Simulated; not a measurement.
Planning a GW calculation on Sr2Ta2O7 (Cmcm).

Symmetry: Cmcm, No. 63, orthorhombic system. The conventional cell has a = 3.961 Å, b = 27.373 Å, c = 5.711 Å, α = 90.00°, β = 90.00°, γ = 90.00°. Sr has 6 O at 2.49 to 2.58 Å nearest. Nearest to Sr lie 12 O at 2.62 to 2.86 Å. Nearest to Ta lie 6 O at 1.87 to 2.15 Å. Nearest to Ta lie 6 O at 1.91 to 2.07 Å. Nearest to O lie 2 Ta at 2.07 Å and 4 Sr at 2.84 Å. O has 2 Ta at 1.99 Å and 3 Sr at 2.73 to 2.86 Å nearest. Farther neighbours and most contacts between anions are not listed.

```
Sr Ta O
1.0
     1.98040  -13.68659    0.00000
     1.98040   13.68659    0.00000
     0.00000    0.00000    5.71143
Sr Ta O
4 4 14
Direct
  0.28630 0.71370 0.75000
  0.71370 0.28630 0.25000
  0.44685 0.55315 0.25000
  0.55315 0.44685 0.75000
  0.84053 0.15947 0.25000
  0.15947 0.84053 0.75000
  0.94509 0.05491 0.75000
  0.05491 0.94509 0.25000
  0.00000 0.00000 0.00000
  0.00000 0.00000 0.50000
  0.54672 0.45328 0.25000
  0.45328 0.54672 0.75000
  0.90090 0.09910 0.00811
  0.09910 0.90090 0.99189
  0.09910 0.90090 0.50811
  0.90090 0.09910 0.49189
  0.79385 0.20615 0.48829
  0.20615 0.79385 0.51171
  0.20615 0.79385 0.98829
  0.79385 0.20615 0.01171
  0.35098 0.64902 0.25000
  0.64902 0.35098 0.75000
```

The cell and positions are those that the Materials Project relaxed with its own functionals (PBE, PBE+U or r2SCAN), kept fixed. Spin-orbit coupling is left out unless a run names it. PAW set soft_2, made with PBE.

Runs so far (start LDA, default PAW files, 4×4×2 mesh). Times are wall times on 1 × NVIDIA GB200 (shared by 2 runs) with 24 threads of Arm Neoverse V2, shared host, good to a factor of about two.

```csv
bands summed,cutoff (eV),gap on the mesh (eV),time
239,36,4.928,13 s
517,72,4.592,29 s
```

What should the next rung give, with 1012 bands and screening to 120 eV, and where is the limit?

The error falls about as one over the bands when the cutoff rises with them. A line through the two highest rungs given predicts 4.451 eV; the run gave 4.584 eV, a miss of 0.133 eV, so the law fails here: the steps don't follow it yet. The two highest rungs put the limit near 4.576 eV, the pair below near 4.304 eV; neither can be trusted until a further rung is run.

Gaps are over the mesh's points; an edge off the mesh would be missed. Limits: not at the basis limit; no spin-orbit coupling; coarse k mesh.

[Paths, hosts, dates, memory and timing lines, banners, echoed tables and standing remarks are left out of the program output.]

[Logs are printed without paths, hosts, clocks, repeated set-up lines and the standing remarks that a program may print on its own settings, such as how far it seeks lower states.]

[Runs of the session that timed out or met a known fault of the program may be left out.]

[Cells called generated may have been cut or substituted from an entry of the Crystallography Open Database or the Materials Project.]

[Hosts, paths, dates, database ids (printed as entryN), source tags and the programs' standing remarks are cut or masked in the printed files.]
